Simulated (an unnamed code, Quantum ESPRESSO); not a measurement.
# KBr: band edges in two programs, part 2 of 4

Aim: do two plane-wave programs agree on the gap, masses and deformation potentials of KBr?

Quantum ESPRESSO 7.5 and the unnamed code; DFT LDA, scalar-relativistic, plane waves, GBRV ultrasoft pseudopotentials (the session's first sound run).

So far, gap on the ground-state mesh (eV): step 2 (ground state, Quantum ESPRESSO) 4.36.

**3. Bands over the whole zone, Quantum ESPRESSO**

A mesh of 18×18×18 points at fixed density shows where the extrema lie and feeds the interpolation.

The input, nscf.in:

```
&CONTROL
  verbosity = 'high'
  calculation = 'nscf'
  prefix      = 'x'
  outdir      = './tmp'
  pseudo_dir  = './pseudo'
/
&SYSTEM
  nbnd = 16
  ibrav       = 0
  nat         = 2
  ntyp        = 2
  ecutwfc     = 40.0
  ecutrho     = 240.0
  occupations = 'fixed'
/
&ELECTRONS
  diago_full_acc = .true.
  diago_thr_init = 1.0d-9
  conv_thr         = 1.0d-12
  mixing_beta      = 0.7
  electron_maxstep = 100
/
ATOMIC_SPECIES
 K      39.0983  K.upf
 Br     79.9040  Br.upf
CELL_PARAMETERS angstrom
     0.000000000    3.169916673    3.169916673
     3.169916673    0.000000000    3.169916673
     3.169916673    3.169916673    0.000000000
ATOMIC_POSITIONS crystal
 K      0.000000000   0.000000000   0.000000000
 Br     0.500000000   0.500000000   0.500000000
K_POINTS automatic
 18 18 18 0 0 0
```

Command:

```bash
> OMP_NUM_THREADS=1 mpirun -n 4 pw.x -nk 4 -in nscf.in > nscf.out
```

The log of the run:

```text
[banner, memory and clock lines left out]
Program PWSCF v.7.5

     Atomic positions and unit cell read from directory:
     ./tmp/x.save/

     Message from routine setup:
     using ibrav=0 with symmetry is DISCOURAGED, use correct ibrav instead

     G-vector sticks info

     bravais-lattice index     =            0
     lattice parameter (alat)  =       8.4715  a.u.
     unit-cell volume          =     429.9027 (a.u.)^3
     number of atoms/cell      =            2
     number of atomic types    =            2
     number of electrons       =        16.00
     number of Kohn-Sham states=           16
     kinetic-energy cutoff     =      40.0000  Ry
     charge density cutoff     =     240.0000  Ry
     Exchange-correlation=  SLA  PZ   NOGX NOGC
                           (   1   1   0   0   0   0   0)

     celldm(1)=   8.471527  celldm(2)=   0.000000  celldm(3)=   0.000000
     celldm(4)=   0.000000  celldm(5)=   0.000000  celldm(6)=   0.000000

     crystal axes: (cart. coord. in units of alat)
               a(1) = (   0.000000   0.707107   0.707107 )
               a(2) = (   0.707107   0.000000   0.707107 )
               a(3) = (   0.707107   0.707107   0.000000 )

     reciprocal axes: (cart. coord. in units 2 pi/alat)
               b(1) = ( -0.707107  0.707107  0.707107 )
               b(2) = (  0.707107 -0.707107  0.707107 )
               b(3) = (  0.707107  0.707107 -0.707107 )

     PseudoPot. # 1 for K  read from file:
     ./pseudo/K.upf
     Pseudo is Ultrasoft + core correction, Zval =  9.0
     Using radial grid of  841 points,  6 beta functions with:
                l(1) =   0
                l(2) =   0
                l(3) =   1
                l(4) =   1
                l(5) =   2
                l(6) =   2
     Q(r) pseudized with  6 coefficients,  rinner =    1.500   1.500   1.500
                                                       1.500   1.500

     PseudoPot. # 2 for Br read from file:
     ./pseudo/Br.upf
     Pseudo is Ultrasoft + core correction, Zval =  7.0
     Using radial grid of  879 points,  6 beta functions with:
                l(1) =   0
                l(2) =   0
                l(3) =   1
                l(4) =   1
                l(5) =   2
                l(6) =   2
     Q(r) pseudized with  8 coefficients,  rinner =    1.100   1.100   1.100
                                                       1.100   1.100

     atomic species   valence    mass     pseudopotential
     K                 9.00    39.09830     K ( 1.00)
     Br                7.00    79.90400     Br( 1.00)

     48 Sym. Ops., with inversion, found

   Cartesian axes

     site n.     atom                  positions (alat units)
         1        K      tau(   1) = (   0.0000000   0.0000000   0.0000000  )
         2        Br     tau(   2) = (   0.7071068   0.7071068   0.7071068  )

   Crystallographic axes

     site n.     atom                  positions (cryst. coord.)
         1        K      tau(   1) = (  0.0000000  0.0000000  0.0000000  )
         2        Br     tau(   2) = (  0.5000000  0.5000000  0.5000000  )

     number of k points=   195
                       cart. coord. in units 2pi/alat
        k(    1) = (   0.0000000   0.0000000   0.0000000), wk =   0.0003429
        k(    2) = (   0.0392837   0.0392837  -0.0392837), wk =   0.0027435
        k(    3) = (   0.0785674   0.0785674  -0.0785674), wk =   0.0027435
        k(    4) = (   0.1178511   0.1178511  -0.1178511), wk =   0.0027435
        k(    5) = (   0.1571348   0.1571348  -0.1571348), wk =   0.0027435
        k(    6) = (   0.1964186   0.1964186  -0.1964186), wk =   0.0027435
        [...]

                       cryst. coord.
        k(    1) = (   0.0000000   0.0000000   0.0000000), wk =   0.0003429
        k(    2) = (  -0.0000000  -0.0000000   0.0555556), wk =   0.0027435
        k(    3) = (  -0.0000000  -0.0000000   0.1111111), wk =   0.0027435
        k(    4) = (  -0.0000000  -0.0000000   0.1666667), wk =   0.0027435
        k(    5) = (  -0.0000000  -0.0000000   0.2222222), wk =   0.0027435
        k(    6) = (  -0.0000000  -0.0000000   0.2777778), wk =   0.0027435
        [...]

     Dense  grid:    26933 G-vectors     FFT dimensions: (  45,  45,  45)

     Smooth grid:    14649 G-vectors     FFT dimensions: (  36,  36,  36)

     Check: negative core charge=   -0.000001

     The potential is recalculated from file :
     ./tmp/x.save/charge-density

     Starting wfcs are   12 randomized atomic wfcs +    4 random wfcs

     Band Structure Calculation
     Davidson diagonalization with overlap

     Computing kpt #:     1  of    49 on this pool

     Computing kpt #:     2  of    49 on this pool

     Computing kpt #:     3  of    49 on this pool

     Computing kpt #:     4  of    49 on this pool

     Computing kpt #:     5  of    49 on this pool

     Computing kpt #:     6  of    49 on this pool

     Computing kpt #:     7  of    49 on this pool

     Computing kpt #:     8  of    49 on this pool

     Computing kpt #:     9  of    49 on this pool

     Computing kpt #:    10  of    49 on this pool

     Computing kpt #:    11  of    49 on this pool

     Computing kpt #:    12  of    49 on this pool

     Computing kpt #:    13  of    49 on this pool

     Computing kpt #:    14  of    49 on this pool

     Computing kpt #:    15  of    49 on this pool

     Computing kpt #:    16  of    49 on this pool

[...]
Computing kpt #:    42  of    49 on this pool

     Computing kpt #:    43  of    49 on this pool

     Computing kpt #:    44  of    49 on this pool

     Computing kpt #:    45  of    49 on this pool

     Computing kpt #:    46  of    49 on this pool

     Computing kpt #:    47  of    49 on this pool

     Computing kpt #:    48  of    49 on this pool

     Computing kpt #:    49  of    49 on this pool

     ethr =  1.00E-09,  avg # of iterations = 77.2

     End of band structure calculation

          k = 0.0000 0.0000 0.0000 (  1837 PWs)   bands (ev):

   -25.5347 -10.8291  -9.2125  -9.2125  -9.2125   1.7009   1.7009   1.7009
     6.0642   9.0525   9.0525   9.0525  10.0148  10.0148  13.1818  17.4126

          k = 0.0393 0.0393-0.0393 (  1847 PWs)   bands (ev):

   -25.5343 -10.8362  -9.2129  -9.2129  -9.2029   1.6351   1.6851   1.6851
     6.1637   9.0247   9.0949   9.0949  10.0650  10.0650  13.3187  16.9946

          k = 0.0786 0.0786-0.0786 (  1847 PWs)   bands (ev):

   -25.5333 -10.8561  -9.2136  -9.2136  -9.1745   1.4583   1.6403   1.6403
     6.4372   8.9643   9.2199   9.2199  10.2135  10.2135  13.7000  16.3017

          k = 0.1179 0.1179-0.1179 (  1868 PWs)   bands (ev):

   -25.5317 -10.8854  -9.2153  -9.2153  -9.1321   1.2157   1.5734   1.5734
     6.8242   8.9242   9.4217   9.4217  10.4533  10.4533  14.2321  15.6259

     [... levels at further points cut ...]
          k =-0.7071 0.3143-0.0000 (  1836 PWs)   bands (ev):

   -25.5192 -10.8038  -9.3344  -9.3170  -9.1030   0.9302   0.9996   1.0371
     8.5743   9.2678  10.0848  10.9665  12.4833  12.6765  13.3709  13.6543

     highest occupied, lowest unoccupied level (ev):     1.7009    6.0642

     XML data file, pseudopotentials, collected wavefunctions
```

Numbers from this step:

```
gap on the band mesh : 4.363 eV
```

**4. Effective masses, Quantum ESPRESSO**

The curvature is taken from levels at small steps around each extremum, in 13 directions and at two step lengths.

bands.in, as its differences from nscf.in of step 3:

```diff
@@ -2,3 +2,3 @@
   verbosity = 'high'
-  calculation = 'nscf'
+  calculation = 'bands'
   prefix      = 'x'
@@ -33,3 +33,12 @@
  Br     0.500000000   0.500000000   0.500000000
-K_POINTS automatic
- 18 18 18 0 0 0
+K_POINTS crystal
+ 106
+   0.000000000  0.000000000  0.000000000 1
+   0.000000000  0.004036063  0.004036063 1
+   0.004036063  0.000000000  0.004036063 1
+   0.004036063  0.004036063  0.000000000 1
+   0.002853928  0.002853928  0.005707855 1
+  -0.002853928  0.002853928  0.000000000 1
+   0.002853928  0.005707855  0.002853928 1
+  -0.002853928  0.000000000  0.002853928 1
+      [... 98 more points cut here ...]
```

Command:

```bash
> OMP_NUM_THREADS=1 mpirun -n 4 pw.x -nk 4 -in bands.in > bands.out
```

The log of the run:

```text
[banner, memory and clock lines left out]
Program PWSCF v.7.5

     Atomic positions and unit cell read from directory:
     ./tmp/x.save/

     Message from routine setup:
     using ibrav=0 with symmetry is DISCOURAGED, use correct ibrav instead

     G-vector sticks info

     bravais-lattice index     =            0
     lattice parameter (alat)  =       8.4715  a.u.
     unit-cell volume          =     429.9027 (a.u.)^3
     number of atoms/cell      =            2
     number of atomic types    =            2
     number of electrons       =        16.00
     number of Kohn-Sham states=           16
     kinetic-energy cutoff     =      40.0000  Ry
     charge density cutoff     =     240.0000  Ry
     Exchange-correlation=  SLA  PZ   NOGX NOGC
                           (   1   1   0   0   0   0   0)

     celldm(1)=   8.471527  celldm(2)=   0.000000  celldm(3)=   0.000000
     celldm(4)=   0.000000  celldm(5)=   0.000000  celldm(6)=   0.000000

     crystal axes: (cart. coord. in units of alat)
               a(1) = (   0.000000   0.707107   0.707107 )
               a(2) = (   0.707107   0.000000   0.707107 )
               a(3) = (   0.707107   0.707107   0.000000 )

     reciprocal axes: (cart. coord. in units 2 pi/alat)
               b(1) = ( -0.707107  0.707107  0.707107 )
               b(2) = (  0.707107 -0.707107  0.707107 )
               b(3) = (  0.707107  0.707107 -0.707107 )

     PseudoPot. # 1 for K  read from file:
     ./pseudo/K.upf
     Pseudo is Ultrasoft + core correction, Zval =  9.0
     Using radial grid of  841 points,  6 beta functions with:
                l(1) =   0
                l(2) =   0
                l(3) =   1
                l(4) =   1
                l(5) =   2
                l(6) =   2
     Q(r) pseudized with  6 coefficients,  rinner =    1.500   1.500   1.500
                                                       1.500   1.500

     PseudoPot. # 2 for Br read from file:
     ./pseudo/Br.upf
     Pseudo is Ultrasoft + core correction, Zval =  7.0
     Using radial grid of  879 points,  6 beta functions with:
                l(1) =   0
                l(2) =   0
                l(3) =   1
                l(4) =   1
                l(5) =   2
                l(6) =   2
     Q(r) pseudized with  8 coefficients,  rinner =    1.100   1.100   1.100
                                                       1.100   1.100

     atomic species   valence    mass     pseudopotential
     K                 9.00    39.09830     K ( 1.00)
     Br                7.00    79.90400     Br( 1.00)

     48 Sym. Ops., with inversion, found

   Cartesian axes

     site n.     atom                  positions (alat units)
         1        K      tau(   1) = (   0.0000000   0.0000000   0.0000000  )
         2        Br     tau(   2) = (   0.7071068   0.7071068   0.7071068  )

   Crystallographic axes

     site n.     atom                  positions (cryst. coord.)
         1        K      tau(   1) = (  0.0000000  0.0000000  0.0000000  )
         2        Br     tau(   2) = (  0.5000000  0.5000000  0.5000000  )

     number of k points=   106
                       cart. coord. in units 2pi/alat
        k(    1) = (   0.0000000   0.0000000   0.0000000), wk =   0.0188679
        k(    2) = (   0.0057079   0.0000000  -0.0000000), wk =   0.0188679
        k(    3) = (   0.0000000   0.0057079  -0.0000000), wk =   0.0188679
        k(    4) = (  -0.0000000   0.0000000   0.0057079), wk =   0.0188679
        k(    5) = (   0.0040361   0.0040361   0.0000000), wk =   0.0188679
        k(    6) = (   0.0040361  -0.0040361   0.0000000), wk =   0.0188679
        [...]

                       cryst. coord.
        k(    1) = (   0.0000000   0.0000000   0.0000000), wk =   0.0188679
        k(    2) = (  -0.0000000   0.0040361   0.0040361), wk =   0.0188679
        k(    3) = (   0.0040361  -0.0000000   0.0040361), wk =   0.0188679
        k(    4) = (   0.0040361   0.0040361  -0.0000000), wk =   0.0188679
        k(    5) = (   0.0028539   0.0028539   0.0057079), wk =   0.0188679
        k(    6) = (  -0.0028539   0.0028539  -0.0000000), wk =   0.0188679
        [...]

     Dense  grid:    26933 G-vectors     FFT dimensions: (  45,  45,  45)

     Smooth grid:    14649 G-vectors     FFT dimensions: (  36,  36,  36)

     Check: negative core charge=   -0.000001

     The potential is recalculated from file :
     ./tmp/x.save/charge-density

     Starting wfcs are   12 randomized atomic wfcs +    4 random wfcs

     Band Structure Calculation
     Davidson diagonalization with overlap

     Computing kpt #:     1  of    27 on this pool

     Computing kpt #:     2  of    27 on this pool

     Computing kpt #:     3  of    27 on this pool

     Computing kpt #:     4  of    27 on this pool

     Computing kpt #:     5  of    27 on this pool

     Computing kpt #:     6  of    27 on this pool

     Computing kpt #:     7  of    27 on this pool

     Computing kpt #:     8  of    27 on this pool

     Computing kpt #:     9  of    27 on this pool

     Computing kpt #:    10  of    27 on this pool

     Computing kpt #:    11  of    27 on this pool

     Computing kpt #:    12  of    27 on this pool

     Computing kpt #:    13  of    27 on this pool

     Computing kpt #:    14  of    27 on this pool

     Computing kpt #:    15  of    27 on this pool

     Computing kpt #:    16  of    27 on this pool

[...]
Computing kpt #:    20  of    27 on this pool

     Computing kpt #:    21  of    27 on this pool

     Computing kpt #:    22  of    27 on this pool

     Computing kpt #:    23  of    27 on this pool

     Computing kpt #:    24  of    27 on this pool

     Computing kpt #:    25  of    27 on this pool

     Computing kpt #:    26  of    27 on this pool

     Computing kpt #:    27  of    27 on this pool

     ethr =  1.00E-09,  avg # of iterations = 88.7

     End of band structure calculation

          k = 0.0000 0.0000 0.0000 (  1837 PWs)   bands (ev):

   -25.5347 -10.8291  -9.2125  -9.2125  -9.2125   1.7009   1.7009   1.7009
     6.0642   9.0525   9.0525   9.0525  10.0148  10.0148  13.1818  17.4126

          k = 0.0057 0.0000-0.0000 (  1837 PWs)   bands (ev):

   -25.5347 -10.8292  -9.2126  -9.2126  -9.2125   1.7004   1.7008   1.7008
     6.0649   9.0519   9.0530   9.0530  10.0150  10.0154  13.1828  17.4091

          k = 0.0000 0.0057-0.0000 (  1837 PWs)   bands (ev):

   -25.5347 -10.8292  -9.2126  -9.2126  -9.2125   1.7004   1.7008   1.7008
     6.0649   9.0519   9.0530   9.0530  10.0150  10.0154  13.1828  17.4091

          k =-0.0000 0.0000 0.0057 (  1837 PWs)   bands (ev):

   -25.5347 -10.8292  -9.2126  -9.2126  -9.2125   1.7004   1.7008   1.7008
     6.0649   9.0519   9.0530   9.0530  10.0150  10.0154  13.1828  17.4091

     [... levels at further points cut ...]
          k = 0.0124-0.0124-0.0124 (  1837 PWs)   bands (ev):

   -25.5347 -10.8298  -9.2126  -9.2126  -9.2115   1.6942   1.6993   1.6993
     6.0742   9.0495   9.0567   9.0567  10.0198  10.0198  13.1956  17.3561

     XML data file, pseudopotentials, collected wavefunctions
```

This step gave:

```yaml
gap: 4.363 eV
least_direct_gap_at_the_extrema: 4.363 eV
```

Principal masses from central differences at 0.008 and 0.03 1/Å; none where several bands meet, where no mass tensor could be fitted or where the gap at the point is too small for a parabola; 0.04 and 0.08 1/Å away from Γ, extrapolated to zero step, since the plane-wave count jumps with k. Band extrema:

```
      band  point  k1  k2  k3  valleys in the zone  degeneracy  E - E_VBM (eV)  direct gap there (eV)  m1 (m_e)  m2 (m_e)  m3 (m_e)  DOS mass of one valley (m_e)  conductivity mass (m_e)  non-parabolicity (1/eV)
conduction      Γ   0   0   0                    1           1           4.363                  4.363      0.34      0.34      0.34                          0.34                     0.34                        -
   valence      Γ   0   0   0                    1           3               0                  4.363         -         -         -                             -                        -                        -
```

Cartesian directions of the cell. Directional masses, by row:

```
      band  point  branch from the edge  offset from the edge (eV)  m along 100 (m_e)  m along 010 (m_e)  m along 001 (m_e)  m along 110 (m_e)  m along 101 (m_e)  m along 011 (m_e)  m along 111 (m_e)
conduction      Γ                     1                          0               0.34               0.34               0.34               0.34               0.34               0.34               0.34
   valence      Γ                     1                          0               3.16               3.16               3.16               3.16               3.16               3.16               2.17
   valence      Γ                     2                          0               3.16               3.16               3.16               1.87               1.87               1.87               2.17
   valence      Γ                     3                          0              0.445              0.445              0.445              0.493              0.493              0.493              0.511
```

The refined gap is 4.363 eV, within a few meV of the value on the ground-state mesh. The valence top is threefold here, which spin–orbit coupling would split.

[end of part 2 of 4]

[Launcher and loader lines and one remark on files are left out of these logs.]

[Logs are printed without paths, hosts, clocks, repeated set-up lines and the standing remarks that a program may print on its own settings, such as how far it seeks lower states.]

[Hosts, paths, dates, database ids (printed as entryN), source tags and the programs' standing remarks are cut or masked in the printed files.]
